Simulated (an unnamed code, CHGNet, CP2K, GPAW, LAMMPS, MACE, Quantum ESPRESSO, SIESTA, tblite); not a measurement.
**Running glassy 62SiO2-21K2O-18CaO (mol %) (110 atoms) with CP2K**

How do the settings of CP2K change the result for glassy 62SiO2-21K2O-18CaO (mol %) (110 atoms)? A plane-wave run serves as the yardstick.

Calculated with CP2K 2026.2; the method is named at each step.

**1. Starting point**

The cell holds 110 atoms: 24 Si, 16 K, 7 Ca and 63 O. Its edges and angles: a = 11.833 Å, b = 11.833 Å, c = 11.833 Å, α = 90.0°, β = 90.0°, γ = 90.0°. 110 atoms (24 Si, 16 K, 7 Ca, 63 O) placed at random at 2.52 g/cm³, melted at 4000 K for 10 ps at fixed volume with the Morse and Coulomb pair potential with partial charges (Pedone, Malavasi, Menziani, Cormack and Segre, J. Phys. Chem. B 110, 11780 (2006)). Quenched from 4000 K to 300 K at 10 K/ps and fixed volume, held 10 ps at zero pressure.

The yardstick, on the same geometry:

```
method                                           : Kohn-Sham DFT, PBE, PAW, plane waves (unnamed code); cutoff 420 eV, Γ point, fermi-dirac smearing of 0.05 eV; PAW set soft_2
r.m.s. force component                           : 1.418 eV/Å
longest force                                    : 6.705 eV/Å
pressure                                         : 6.383 GPa
gap (highest filled to lowest empty level) : 2.228 eV
SCF cycles                                       : 9
time                                             : 30 s on 4 threads of Arm Neoverse V2, shared host
CPU time                                         : 1.9 min
```

**2. PBE, DZVP-MOLOPT-SR, 600/50 Ry, OT DIIS**

Method: Kohn-Sham DFT, PBE, GTH-PBE pseudopotentials, Gaussian and plane waves, DZVP-MOLOPT-SR-GTH, orbital transformation.

The input, input.inp:

```
&GLOBAL
  PROJECT cell
  RUN_TYPE ENERGY_FORCE
  PRINT_LEVEL LOW
&END GLOBAL
&FORCE_EVAL
  METHOD QS
  STRESS_TENSOR ANALYTICAL
  &DFT
    BASIS_SET_FILE_NAME BASIS_MOLOPT
    POTENTIAL_FILE_NAME GTH_POTENTIALS
    &MGRID
      CUTOFF 600
      REL_CUTOFF 50
      NGRIDS 5
    &END MGRID
    &QS
      EPS_DEFAULT 1.0E-12
    &END QS
    &SCF
      SCF_GUESS ATOMIC
      EPS_SCF 1.0E-06
      MAX_SCF 30
      &OT
        MINIMIZER DIIS
        PRECONDITIONER FULL_ALL
        ENERGY_GAP 0.001
      &END OT
      &OUTER_SCF
        EPS_SCF 1.0E-06
        MAX_SCF 8
      &END OUTER_SCF
      &PRINT
        &RESTART OFF
        &END RESTART
      &END PRINT
    &END SCF
    &XC
      &XC_FUNCTIONAL PBE
      &END XC_FUNCTIONAL
    &END XC
    &PRINT
      &MULLIKEN ON
      &END MULLIKEN
      &HIRSHFELD ON
        SHAPE_FUNCTION DENSITY
      &END HIRSHFELD
      &MO_CUBES
        NHOMO 1
        NLUMO 4
        WRITE_CUBE F
      &END MO_CUBES
    &END PRINT
  &END DFT
  &SUBSYS
    &CELL
      A 11.83285 0.00000 0.00000
      B 0.00000 11.83285 0.00000
      C 0.00000 0.00000 11.83285
    &END CELL
    &COORD
      Si 11.16749 5.48453 2.37225
      Si 2.00164 9.28346 4.69658
      Si 11.36770 11.15672 3.90247
      Si 3.30314 7.13296 8.47516
      Si 4.58097 9.40806 10.26370
      Si 6.77620 1.68358 0.33025
      Si 10.51929 10.34333 1.01088
      Si 3.41236 5.76911 2.54548
      Si 11.80339 11.38924 10.20926
      Si 9.91889 7.46393 7.27803
      Si 7.09308 2.34870 4.52796
      Si 6.10717 6.61728 1.14897
      Si 10.86575 7.50877 11.75771
      Si 4.83845 0.62383 3.08932
      Si 3.44774 2.05560 7.74070
      Si 9.99521 4.66711 8.60438
      Si 0.11679 6.84483 5.08245
      Si 8.13520 4.48903 2.30883
      Si 4.02767 11.34865 5.85560
      Si 8.95037 3.39757 11.19944
      Si 5.42240 4.13203 6.60320
      Si 4.16859 2.96626 1.34622
      Si 4.30668 6.62912 5.27792
      Si 0.45000 8.27826 9.25814
      K 1.65956 4.78449 7.58190
      K 10.60129 3.30219 4.90389
      K 0.83930 10.88883 7.18159
      K 1.09643 2.10802 1.15879
      K 6.17651 11.77913 8.82790
      K 7.31495 6.81489 9.46794
      K 10.20974 0.75150 6.52712
      K 5.92222 8.55006 7.22064
      K 8.64129 9.86162 9.73181
      K 8.06705 10.60626 6.09084
      K 7.90837 6.32324 5.11144
      K 10.23400 1.98023 1.94958
      K 7.61657 2.16861 8.07391
      K 1.77587 3.39567 4.54121
      K 1.80534 5.07617 11.03626
      K 8.97403 7.83429 2.54560
      Ca 3.52725 0.70074 10.80434
      Ca 8.00161 11.46023 3.31710
      Ca 0.07194 2.39118 9.46297
      Ca 5.02565 9.02598 2.80107
      Ca 5.04032 4.43838 9.98243
      Ca 6.77774 10.28322 0.54703
      Ca 2.03643 8.45599 1.07833
      O 7.69431 3.52430 3.53305
      O 3.34420 5.77171 9.23767
      O 4.48926 2.05572 8.99143
      O 1.24801 7.95381 5.27059
      O 6.09676 4.56227 7.97806
      O 9.91498 3.32823 7.72815
      O 10.71571 11.07590 11.42343
      O 11.09353 8.87345 0.82333
      O 6.61870 8.10609 1.29108
[... 50 atom lines left out ...]
      O 5.65669 11.16063 2.61672
      O 2.69197 8.97368 3.30775
      O 11.08490 6.21662 0.91586
      O 8.95735 10.26654 1.42681
    &END COORD
    &KIND Si
      BASIS_SET DZVP-MOLOPT-SR-GTH-q4
      POTENTIAL GTH-PBE-q4
    &END KIND
    &KIND K
      BASIS_SET DZVP-MOLOPT-SR-GTH-q9
      POTENTIAL GTH-PBE-q9
    &END KIND
    &KIND Ca
      BASIS_SET DZVP-MOLOPT-SR-GTH-q10
      POTENTIAL GTH-PBE-q10
    &END KIND
    &KIND O
      BASIS_SET DZVP-MOLOPT-SR-GTH-q6
      POTENTIAL GTH-PBE-q6
    &END KIND
  &END SUBSYS
  &PRINT
    &FORCES ON
    &END FORCES
    &STRESS_TENSOR ON
    &END STRESS_TENSOR
  &END PRINT
&END FORCE_EVAL
```

On the command line:

```bash
$ OMP_NUM_THREADS=1 mpirun -np 4 cp2k.psmp -i input.inp > output.txt
```

Numbers of over 12 decimals in the logs are rounded to 6 here.

What it wrote:

```text
CP2K| version string:                                       CP2K version 2026.2
 CP2K| Input file name                                                 input.inp
 GLOBAL| Basis set file name                                        BASIS_MOLOPT
 GLOBAL| Potential file name                                      GTH_POTENTIALS
 GLOBAL| Run type                                                   ENERGY_FORCE
 GLOBAL| Total number of message passing processes                             4
 GLOBAL| Number of threads for this process                                    1
 TOTAL NUMBERS AND MAXIMUM NUMBERS
  Total number of            - Atomic kinds:                                   4
                             - Atoms:                                        110
                             - Shell sets:                                   110
                             - Shells:                                       573
                             - Primitive Cartesian functions:                549
                             - Cartesian basis functions:                   1563
                             - Spherical basis functions:                   1453
  Maximum angular momentum of- Orbital basis functions:                        2
                             - Local part of the GTH pseudopotential:          2
                             - Non-local part of the GTH pseudopotential:      3
 SCF PARAMETERS         Density guess:                                    ATOMIC
                        max_scf:                                              30
                        eps_scf:                                        1.00E-06
                        Outer loop SCF in use
                        eps_scf                                         1.00E-06
                        max_scf                                                8
 Extrapolation method: initial_guess
 Number of electrons:                                                        688
[... lines left out ...]
  Step     Update method      Convergence         Total energy    Change
[... lines left out ...]
  Total energy:                                             -1819.171342
[... lines left out ...]
                                         using   7 DIIS vectors
                                         safer DIIS on
  Preconditioner : FULL_ALL            : diagonalization, state selective
  Precond_solver : DEFAULT
  stepsize       :    0.15000000                  energy_gap     :    0.00100000
  eps_taylor     :   0.10000E-15                  max_taylor     :             4
  ----------------------------------- OT ---------------------------------------
  Step     Update method      Convergence         Total energy    Change
[...]
5 OT DIIS     0.15E+00     0.00000188     -1819.1788969534 -7.48E-07
     6 OT DIIS     0.15E+00     0.00000081     -1819.1788970239 -7.06E-08
  *** SCF run converged in     6 steps ***
  Electronic density on regular grids:       -688.0000000071       -0.0000000071
  Core density on regular grids:              687.9999999996       -0.0000000004
  Total charge density on r-space grids:       -0.0000000075
  Total charge density g-space grids:          -0.0000000075
  Overlap energy of the core charge distribution:               2.20747e-06
  Self energy of the core charge distribution:              -4282.653975
  Core Hamiltonian energy:                                   1152.218657
  Hartree energy:                                            1674.838529
  Exchange-correlation energy:                               -363.582111
  Total energy:                                             -1819.178897
  outer SCF iter =    2 RMS gradient =   0.81E-06 energy =      -1819.1788970239
  outer SCF loop converged in   2 iterations or   36 steps
 !-----------------------------------------------------------------------------!
                     Mulliken Population Analysis
 #  Atom  Element  Kind  Atomic population                           Net charge
       1     Si       1          3.276922                              0.723078
       2     Si       1          3.232921                              0.767079
       3     Si       1          3.386516                              0.613484
[...]
109     O        4          6.498127                             -0.498127
     110     O        4          6.702681                             -0.702681
 # Total charge                            688.000000                 -0.000000
 !-----------------------------------------------------------------------------!
 !-----------------------------------------------------------------------------!
                           Hirshfeld Charges
  #Atom  Element  Kind  Ref Charge     Population                    Net charge
      1       Si     1       4.000          3.546                         0.454
      2       Si     1       4.000          3.501                         0.499
      3       Si     1       4.000          3.586                         0.414
[...]
109       O      4       6.000          6.258                        -0.258
    110       O      4       6.000          6.371                        -0.371
  Total Charge                                                           -0.000
 !-----------------------------------------------------------------------------!
  Eigenvalues of the occupied subspace spin            1
      -1.37059307     -1.36517390     -1.34663644     -1.34130298
      -1.33331627     -1.33326114     -1.32595354     -1.00966574
      -0.99295749     -0.98449416     -0.98198977     -0.97989137
[...]
0.12921502      0.13121899      0.14108475      0.14211866
 Fermi Energy [eV] :    3.867245
  Using OT eigensolver for additional unoccupied orbitals spin            1
  Lowest Eigenvalues of the unoccupied subspace spin            1
 OT| Eigensolver reached convergence in 287 iterations
       0.22020556      0.24805588      0.27161438      0.29123067
 HOMO - LUMO gap [eV] :    2.124853
 ENERGY| Total FORCE_EVAL ( QS ) energy [hartree]          -1819.178897
 FORCES| Atomic forces [hartree/bohr]
 FORCES|   Atom     x               y               z               |f|
 FORCES|      1  6.85415263E-03  3.93189449E-02  1.10000942E-03   3.99270442E-02
 FORCES|      2 -1.11774409E-02 -8.64915784E-03 -3.45757540E-02   3.73527225E-02
 FORCES|      3  1.69087544E-02  4.20087896E-02 -2.32269268E-02   5.08933641E-02
[...]
FORCES|    109  8.24195601E-03  1.30687346E-02 -1.46344546E-02   2.12811871E-02
 FORCES|    110 -1.63332861E-02  8.01303418E-04  4.16739645E-03   1.68755893E-02
 FORCES| Sum     2.41846860E-03  3.85378918E-03 -7.88442339E-04
 FORCES| Total atomic force                                       4.61761007E-03
 STRESS| Analytical stress tensor [bar]
 STRESS|                        x                   y                   z
 STRESS|      x        8.49564553601E+04  -3.85127683287E+03   1.44128710801E+03
 STRESS|      y       -3.85127683287E+03   6.48465081991E+04  -1.22856597548E+04
 STRESS|      z        1.44128710801E+03  -1.22856597548E+04   4.54186711426E+04
 STRESS| 1/3 Trace                                             6.50738782339E+04
```

Banners, paths, timers and routine set-up lines are dropped from the logs unmarked, and long logs keep their key lines alone; longer cuts are marked.

Against the reference:

```
r.m.s. force component                           : 1.409 eV/Å
r.m.s. difference of force components            : 102.9 meV/Å
longest difference of force vectors              : 514.5 meV/Å
force difference over r.m.s. force               : 7.258 %
slope of forces against the reference's          : 0.9907
correlation of force components                  : 0.9974
gap (highest filled to lowest empty level) : 2.125 eV
gap difference                                   : -0.1031 eV
pressure                                         : 6.507 GPa
pressure difference                              : 0.1242 GPa
```

Length of the force difference by element (eV/Å):

```
element  atoms   mean   most
     Ca      7   0.12   0.19
      K     16  0.053  0.091
      O     63   0.15   0.26
     Si     24   0.24   0.51
```

The surroundings of O79, whose charge lies farthest from its element's mean, nearest first, numbered as they follow in the input and with coordinates relative to it.

```
atom      x      y      z  distance (Å)  bonds  Hirshfeld charge (e)     Fx     Fy  Fz (eV/Å)
 O79   0.00   0.00   0.00          0.00      4                 -0.47   0.85  -1.69       0.31
Si17  -0.27   1.46  -0.47          1.56      4                  0.46   2.31  -2.71      -3.56
 K25   1.27  -0.60   2.02          2.46      7                  0.31  -0.26   0.16      -0.23
 O72  -1.56   1.94   0.19          2.50      3                 -0.28  -5.60   2.21       3.17
O100  -0.66   1.33  -2.14          2.60      3                 -0.29  -0.13   0.32       0.16
 K38   1.38  -1.99  -1.02          2.63      6                  0.41   0.59  -0.07      -0.25
 K26  -1.62  -2.08  -0.65          2.72      7                  0.37  -0.32   0.61       0.24
 O51   0.86   2.57  -0.29          2.72      2                 -0.26   1.60   0.70       0.95
 Si1  -1.06   0.10  -3.19          3.36      4                  0.45   0.35   2.02       0.06
 O97  -0.33  -1.25  -3.22          3.47      5                 -0.44   1.41  -2.62       0.61
 O94   3.10   0.71  -1.49          3.51      3                 -0.24  -2.48  -0.79       1.61
 O61  -2.54   0.67   2.34          3.51      4                 -0.24  -2.35  -0.80      -0.45
Si10  -2.31   2.08   1.72          3.55      4                  0.49   1.89   2.12      -2.05
```

Forces lie 7.3 % from the reference's.

**3. PBE, DZVP-MOLOPT-SR, 600/50 Ry, TRS4 filter 1e-07, SCF 1e-07**

Method: Kohn-Sham DFT, PBE, GTH-PBE pseudopotentials, Gaussian and plane waves, DZVP-MOLOPT-SR-GTH, linear-scaling purification of the density matrix.

Changes to input.inp since step 2:

```diff
@@ -17,22 +17,14 @@
     &QS
-      EPS_DEFAULT 1.0E-12
+      EPS_DEFAULT 1.0E-10
+      LS_SCF T
     &END QS
-    &SCF
-      SCF_GUESS ATOMIC
-      EPS_SCF 1.0E-06
-      MAX_SCF 30
-      &OT
-        MINIMIZER DIIS
-        PRECONDITIONER FULL_ALL
-        ENERGY_GAP 0.001
-      &END OT
-      &OUTER_SCF
-        EPS_SCF 1.0E-06
-        MAX_SCF 8
-      &END OUTER_SCF
-      &PRINT
-        &RESTART OFF
-        &END RESTART
-      &END PRINT
-    &END SCF
+    &LS_SCF
+      PURIFICATION_METHOD TRS4
+      EPS_FILTER 1.0E-07
+      EPS_SCF 1.0E-07
+      MAX_SCF 60
+      S_PRECONDITIONER ATOMIC
+      MIXING_FRACTION 0.45
+      REPORT_ALL_SPARSITIES F
+    &END LS_SCF
     &XC
@@ -44,10 +36,2 @@
       &END MULLIKEN
-      &HIRSHFELD ON
-        SHAPE_FUNCTION DENSITY
-      &END HIRSHFELD
-      &MO_CUBES
-        NHOMO 1
-        NLUMO 4
-        WRITE_CUBE F
-      &END MO_CUBES
     &END PRINT
```

What it wrote:

```text
CP2K| version string:                                       CP2K version 2026.2
 CP2K| Input file name                                                 input.inp
 GLOBAL| Basis set file name                                        BASIS_MOLOPT
 GLOBAL| Potential file name                                      GTH_POTENTIALS
 GLOBAL| Run type                                                   ENERGY_FORCE
 GLOBAL| Total number of message passing processes                             4
 GLOBAL| Number of threads for this process                                    1
[... lines left out ...]
 Re-scaling the density matrix to get the right number of electrons
[... lines left out ...]
 SCF run converged in    12 steps.
[... lines left out ...]
     110     O        4          6.701933                             -0.701933
 # Total charge                            688.000015                 -0.000015
 !-----------------------------------------------------------------------------!
 ENERGY| Total FORCE_EVAL ( QS ) energy [hartree]          -1819.178865
 FORCES| Atomic forces [hartree/bohr]
 FORCES|   Atom     x               y               z               |f|
 FORCES|      1  6.97283902E-03  3.88023033E-02  1.01735039E-03   3.94369652E-02
 FORCES|      2 -1.09077268E-02 -8.71245672E-03 -3.46450528E-02   3.73519088E-02
 FORCES|      3  1.72510961E-02  4.35821198E-02 -2.28205851E-02   5.21323373E-02
[...]
FORCES|    109  8.33704651E-03  1.30211489E-02 -1.45406632E-02   2.12246920E-02
 FORCES|    110 -1.61886139E-02  8.12081538E-04  4.12831747E-03   1.67264373E-02
 FORCES| Sum     2.41232682E-03  3.85108253E-03 -7.93900942E-04
 FORCES| Total atomic force                                       4.61307230E-03
 STRESS| Analytical stress tensor [bar]
 STRESS|                        x                   y                   z
 STRESS|      x        8.50812622704E+04  -3.82074196838E+03   1.40192159663E+03
 STRESS|      y       -3.82074196838E+03   6.49790265522E+04  -1.22855683974E+04
 STRESS|      z        1.40192159663E+03  -1.22855683974E+04   4.55986529430E+04
 STRESS| 1/3 Trace                                             6.52196472552E+04
```

Against the reference:

```yaml
r_m_s_force_component: 1.409 eV/Å
r_m_s_difference_of_force_components: 107.8 meV/Å
longest_difference_of_force_vectors: 570.2 meV/Å
force_difference_over_r_m_s_force: 7.599 %
slope_of_forces_against_the_reference_s: 0.9907
correlation_of_force_components: 0.9971
pressure: 6.522 GPa
pressure_difference: 0.1388 GPa
energy_less_the_same_level_run_s: 0.0079 meV/atom
r_m_s_force_difference_from_the_same_level_run: 9.142 meV/Å
```

Against the first run (7.3 %), the force difference from the reference is 7.6 % (12 SCF steps against 36).

(Continued in part 2 of 2.)

[Also dropped from logs without a mark: logging warnings of Python, and SIESTA's first energy breakdown and zero terms.]

[Logs are printed without paths, hosts, clocks, repeated set-up lines and the standing remarks that a program may print on its own settings, such as how far it seeks lower states.]

[Hosts, paths, dates, database ids (printed as entryN), source tags and the programs' standing remarks are cut or masked in the printed files.]

[This study's Quantum ESPRESSO runs used version 7.5.]
